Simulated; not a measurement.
# SiC (P6_3mc): Mg_Si, q = 0, part 2 of 2

Aim: the structure, spin and electronic states of Mg_Si in SiC (P6_3mc) with charge 0. The model is a cell of 108 host atoms with 1 Si taken out and 1 Mg put in.

Plane-wave PAW DFT, r2SCAN; relaxation and single points of a defect supercell.

So far: Set-up; Geometry, r2SCAN.

**3. Single point on the relaxed structure**

Level of this step: plane-wave PAW DFT, r2SCAN; single point of a neutral defect supercell on the structure relaxed with r2SCAN; PAW set soft_1.

Defect states can disperse in a cell of this size, so the energy is taken again at a 2×2×2 shifted mesh, on the relaxed structure. This run also reports how far each state near the gap is spread.

The sampling is now a 2×2×2 shifted mesh.

q0.point/input.yaml reads:

```yaml
crystal:
  checkpoint: "../q0.relax_smeared.run"
  host: checkpoint
basis:
  ecutwfc: 500
  xc_grid: 2
hamiltonian:
  xc: r2scan
  pseudopotentials: { kind: paw, paw: { folder: soft_1 } }
kpoints:
  mp_grid: { grid: [2, 2, 2], shift: [0.5, 0.5, 0.5] }
scf:
  occupations: { method: fermi_dirac, width: 0.01 }
  max_iter: 80
output:
  forces: true
  eigenvalues: true
  charged_corrections:
    epsilon: [7.09, 7.09, 7.35]
    static_epsilon: [10.43, 10.43, 10.95]
    defect_position: [0.666667, 0.666667, 0.499722]
  eigenstates: { localisation: true }
  populations: true
  band_densities: [{ bands: [v1, v1] }, { bands: [c1, c1] }]
  write_density: true
  write_potential: true
  volumetric_format: npy
checkpoint:
  read: "../q0.relax_smeared.run"
  write: "../q0.point.run"
  compress: false
  write_wavefunctions: false
  write_every: 100000
```

On the command line:

```sh
dft run input.yaml --threads 4 --pin off --max-ram 15073MiB --backend cpu --events-out ev --progress --plain --runs-dir out
```

Numbers of over 12 decimals in the logs are rounded to 6 here.

What it wrote:

```text
[...]
crystal.checkpoint: the structure is that of <dir>, a `relax` run, at its step 7: its result, under r2scan at a charge of 0 e; 108 atoms read, 0 with a starting moment; crystal.structure_sha256 for this input is
[...]
Crystal: 108 atoms, lattice volume = 1116.095 Å³
Basis set: ecut = 500 eV, 28399 PW (Γ), exchange–correlation on 144×144×240 points (8 copies of the dense FFT grid, shifted against one another)
Bands: 327, of which v1, the nominal top of the filled ones, is band 219 counted from 1 (218 counted from 0)
Symmetry: 1 space group operations
[...]
k-points: 4 of 8 (time reversal used)
[...]
Stability of the state it starts from, as read at its close in the unpolarized treatment: not read negative (Ritz values of 1 − χ₀K, real part plus size of imaginary part, from 0.98 to 1.3, by its mixing steps under no symmetry)
[...]
SCF iter  12: F=-49414.533921 eV  HF=-49414.533921 eV  |F-HF|=4.24e-8  |Δ(HF+E_count)|=   2.98e-7  Δρ=1.76e-6  dr2=6.47e-8  dr2_τ=4.97e-9  ethr=2.28e-11  ⟨swp⟩=16.5  Hψ=12735  notcnv=0
SCF 1 converged in 12 iterations: F = -49414.533921 eV  dr2 = 6.47e-8
[...]
SCF converged after 12 iterations
Free energy (F): -49414.533921 eV
[...]
Internal energy: -49414.525690 eV  (E = F + TS)
E sigma→0 (E₀):  -49414.529806 eV
Entropy (-TS):   -0.008232 eV (-0.076 meV/atom)
Fermi energy:    9.601851 eV
[...]
--- Forces (eV/Å), atoms counted from 1 ---
  atom   1  Si     0.03399763    -0.02575308     0.03132028
  atom   2  Si     0.00526478    -0.00789078    -0.02394351
  [... 2 atoms left out ...]
  atom   5  Si    -0.53583151     0.17687889    -0.28058712
  [... 23 atoms left out ...]
  atom  29  Si     0.29426156     0.17661860    -0.01074121
  [... 23 atoms left out ...]
  atom  53  Si    -0.45945348     0.36414632    -0.29368489
  [... 5 atoms left out ...]
  atom  59  C      0.13647781    -0.24639573     0.12042654
  [... 11 atoms left out ...]
  atom  71  C      0.36050901    -0.21859122    -0.06889419
  [... 17 atoms left out ...]
  atom  89  Si     0.03720850    -0.31186022    -0.02494437
  [... 8 atoms left out ...]
  atom  98  Si    -0.07630754    -0.08988137    -0.05519281
  [... 2 atoms left out ...]
  atom 101  Mg    -0.39394995     0.26021917    -0.00920326
  [... 2 atoms left out ...]
  atom 104  C      0.11910917    -0.09767167    -0.06313533
  [... 2 atoms left out ...]
  atom 107  C      0.24969594    -0.02509724     0.06319014
  [... 1 atom left out ...]
  max |Σ_I F_I| component: 4.38e-2 eV/Å
--- Band table (eV) ---
[...]
[... further k-points left out ...]
--- Löwdin populations: 108 sites ---
  site symbol       q [e]
     0     Si      2.9323
     1     Si      2.9352
  [... 2 atoms left out ...]
     4     Si      2.9589
  [... 23 atoms left out ...]
    28     Si      2.9626
  [... 23 atoms left out ...]
    52     Si      2.9588
  [... 5 atoms left out ...]
    58      C      5.1117
  [... 11 atoms left out ...]
    70      C      5.0284
  [... 17 atoms left out ...]
    88     Si      2.9619
  [... 8 atoms left out ...]
    97     Si      2.9478
  [... 2 atoms left out ...]
   100     Mg      8.4495
  [... 2 atoms left out ...]
   103      C      5.1971
  [... 2 atoms left out ...]
   106      C      5.0981
  [... 1 atom left out ...]
  spilling = 0.010149 (of n_electrons = 438.000000)
--- Band densities, each state counted as filled ---
  window                                       electrons  max residual (eV)  cut levels
  bands: [v1, v1]                               2.000000             2.3e-9           0
  bands: [c1, c1]                               2.000000             1.1e-7           0
```

Elapsed: 4 min, on 4 threads of Intel Xeon Platinum 8259CL at 2.50GHz (Skylake/Cascade Lake), shared host; peak memory 8.1 GiB; 15 min of CPU time.

Under r2SCAN at a 2×2×2 shifted mesh the largest force component on this structure is 0.54 eV/Å, so it isn't at rest in these settings.

States next to the filling edge at the first k-point, on the run's own zero (eigenstates.tsv). The participation number counts the atoms that a state is spread over, of 108; bands count from 0.

```csv
spin,band,energy (eV),occupation,participation,largest share on,share
both,213,8.757,2.00,74.1,C107,0.03
both,214,8.805,2.00,61.3,C20,0.04
both,215,8.899,2.00,72.3,C93,0.03
both,216,8.939,2.00,69.5,C59,0.04
both,217,9.078,2.00,51.2,C107,0.08
both,218,9.464,2.00,12.2,C104,0.24
both,219,9.649,0.02,9.7,C71,0.27
both,220,12.248,0.00,99.4,Si76,0.02
both,221,12.263,0.00,100.5,Si4,0.02
both,222,12.534,0.00,96.4,Si75,0.02
both,223,12.547,0.00,93.7,Si87,0.02
```

Valence electrons by atom (Löwdin), nearest atoms first, with the excess over far atoms of the same element, which can also hold differences between inequivalent host sites (the log counts sites from 0):

```
 atom  distance from the centre (Å)  electrons  excess
Mg101                          0.02      8.450       -
  C59                          2.07      5.112   0.135
 C107                          2.08      5.098   0.121
 C104                          2.08      5.197   0.220
  C71                          2.15      5.028   0.051
 Si29                          3.06      2.963   0.021
 Si89                          3.07      2.962   0.021
  Si5                          3.08      2.959   0.018
```

Electrostatic potential energy in the ac plane at fractional y = 0.667, through the centre, with atoms of Si and C and Mg within 0.45 Å of it. With pseudopotentials it is smooth inside the atoms' cores, unlike the true potential.

Ten even steps from '0' (-33 eV) to '9' (13 eV), each cell a mean:
```
32689973333799852324899842
67999998668999987678999986
02799984004899982016999961
24777785226877884237877873
99987889999877899999877899
99999999999999999999999999
99988899999988899999988999
99876789999876789999877899
99887789999887899999877899
99999999999999999999999999
57899987567999987678999976
42589862432799860004899733
32689963333799961015899742
67999997668999998789999986
03899984005999984238999961
24877785226877871016877862
99987789999877898889877899
99999999999999999999999999
99988899999988999999988999
99876789999877899999877899
99887889999877899999877899
99999999999999999999999999
56899987557899986568999975
52589862442789852533899733
```
Columns run along a (9.2 Å; values clipped at the 3rd and 97th percentile), rows up along c (15.1 Å). Atoms in or near the plane, at fractional coordinates: Si at (0.00, 0.50), Si at (0.00, 0.00), C at (0.00, 0.87), C at (0.00, 0.37), Si at (0.33, 0.50), Si at (0.33, 0.00), C at (0.33, 0.87), C at (0.33, 0.37), Mg at (0.67, 0.50), Si at (0.67, 0.00), C at (0.67, 0.87), C at (0.66, 0.36).

Valence density in the ac plane at fractional y = 0.667, through the centre, with atoms of Si and C and Mg within 0.45 Å of it. It is the smooth field of the valence electrons, not physical close to the nuclei.

Ten steps, logarithmic in the rise over the least value, from '_' (0 e/Å³) to '@' (16 e/Å³), each cell a mean:
```
::::..........::::::::..........::::::::........::::
==--::..____..--====--..____..::--==--::..____..::--
++==--::....--==++++==::....::--==++====::....::==++
====--::..::--========--::..::--======--::::::::--==
::::..........::::::::..........::::::............::
______......__________........__________........____
____..::--::..________::----::..______..::----::..__
____::------::..____..::------..______..::----::..__
____....::::..________..::::....________..::::..____
____..........________........__________........____
....::::::::::......::::::....__..::......::::::::..
..::::::::::::::....::::::....::%%@@%%==....::::::..
::::..........::....::....____..##@@##--____....::::
==--::..____::--==--::..______..::::::..______..::--
++==--::....--==++++==::....::--======--::....::==++
====--::..::--========--::::::====++====::::::::====
::::..........::::::::........::----::::..........::
______........________........__________........____
____..::--::..________::----::..______..::----::..__
____::------::..____..::------..______..::----::..__
____....::::..________..::::....________..::::..____
____..........________........__________........____
....::::::::::::....::::::::::::......::::::::::::..
..::::::::::::::....::::::::::::......::::::::::::..
```
Columns run along a (9.2 Å), rows up along c (15.1 Å). Atoms in or near the plane, at fractional coordinates: Si at (0.00, 0.50), Si at (0.00, 0.00), C at (0.00, 0.87), C at (0.00, 0.37), Si at (0.33, 0.50), Si at (0.33, 0.00), C at (0.33, 0.87), C at (0.33, 0.37), Mg at (0.67, 0.50), Si at (0.67, 0.00), C at (0.67, 0.87), C at (0.66, 0.36).

**4. Results**

```json
{
 "charge": "0",
 "total moment": "none, the run has no spin polarisation",
 "energy over the lowest state of this charge, uncorrected": "0.22 eV",
 "energy gained in the first finished relaxation of this state as set up": "5.19 eV, from the randomly displaced start",
 "largest displacement from the ideal sites": "0.27 Å",
 "neighbours of Mg101": "C 2.06, C 2.07, C 2.08, C 2.16, Si 3.06, Si 3.06, Si 3.07, Si 3.08, Si 3.08, Si 3.08, Si 3.10, Si 3.10, Si 3.11 Å",
 "move of Mg101 off its site": "0.02 Å",
 "states at the filling edge": "filled in part"
}
```

In words: At charge 0 the cell relaxes by 5.19 eV from its start (a figure that depends in part on that start) in its first finished relaxation; after the last one (r2SCAN) atoms stand up to 0.27 Å from the ideal sites. place-levels (r2SCAN) holds charge 0 at 2 μB (lowest) and 0 μB (0.22 eV over the lowest), and puts (+1/0) at 0.00 eV (with band filling) and (0/−1) at 0.55 eV above the valence top, with a gap of 2.37 eV. Another run of this charge, with another spin or start, lies 0.22 eV lower under r2SCAN at a 2×2×2 shifted mesh, so this is not the ground state. The energy fell by 5.194 eV from the randomly displaced start; against the sites as typed, C71 ends farthest off, by 0.27 Å, once the mean shift is taken out. Under r2SCAN at a 2×2×2 shifted mesh, some levels at the filling edge are filled in part, under a smearing of 0.01 eV. Fixed occupations did not converge here, and a width of 0.01 eV did. Limits: r2SCAN makes the gap too small and tends to spread out bound carriers; force components of up to 0.54 eV/Å remain in a run at the final settings.

[Logs are printed without paths, hosts, clocks, repeated set-up lines and the standing remarks that a program may print on its own settings, such as how far it seeks lower states.]

[Hosts, paths, dates, database ids (printed as entryN), source tags and the programs' standing remarks are cut or masked in the printed files.]

[A defect's name tells the site on which it was built; relaxed atoms can leave that site.]

[For some hosts the program warned that the k-mesh of the response run may be too coarse for force constants and the static dielectric constant; such warnings are not shown here.]
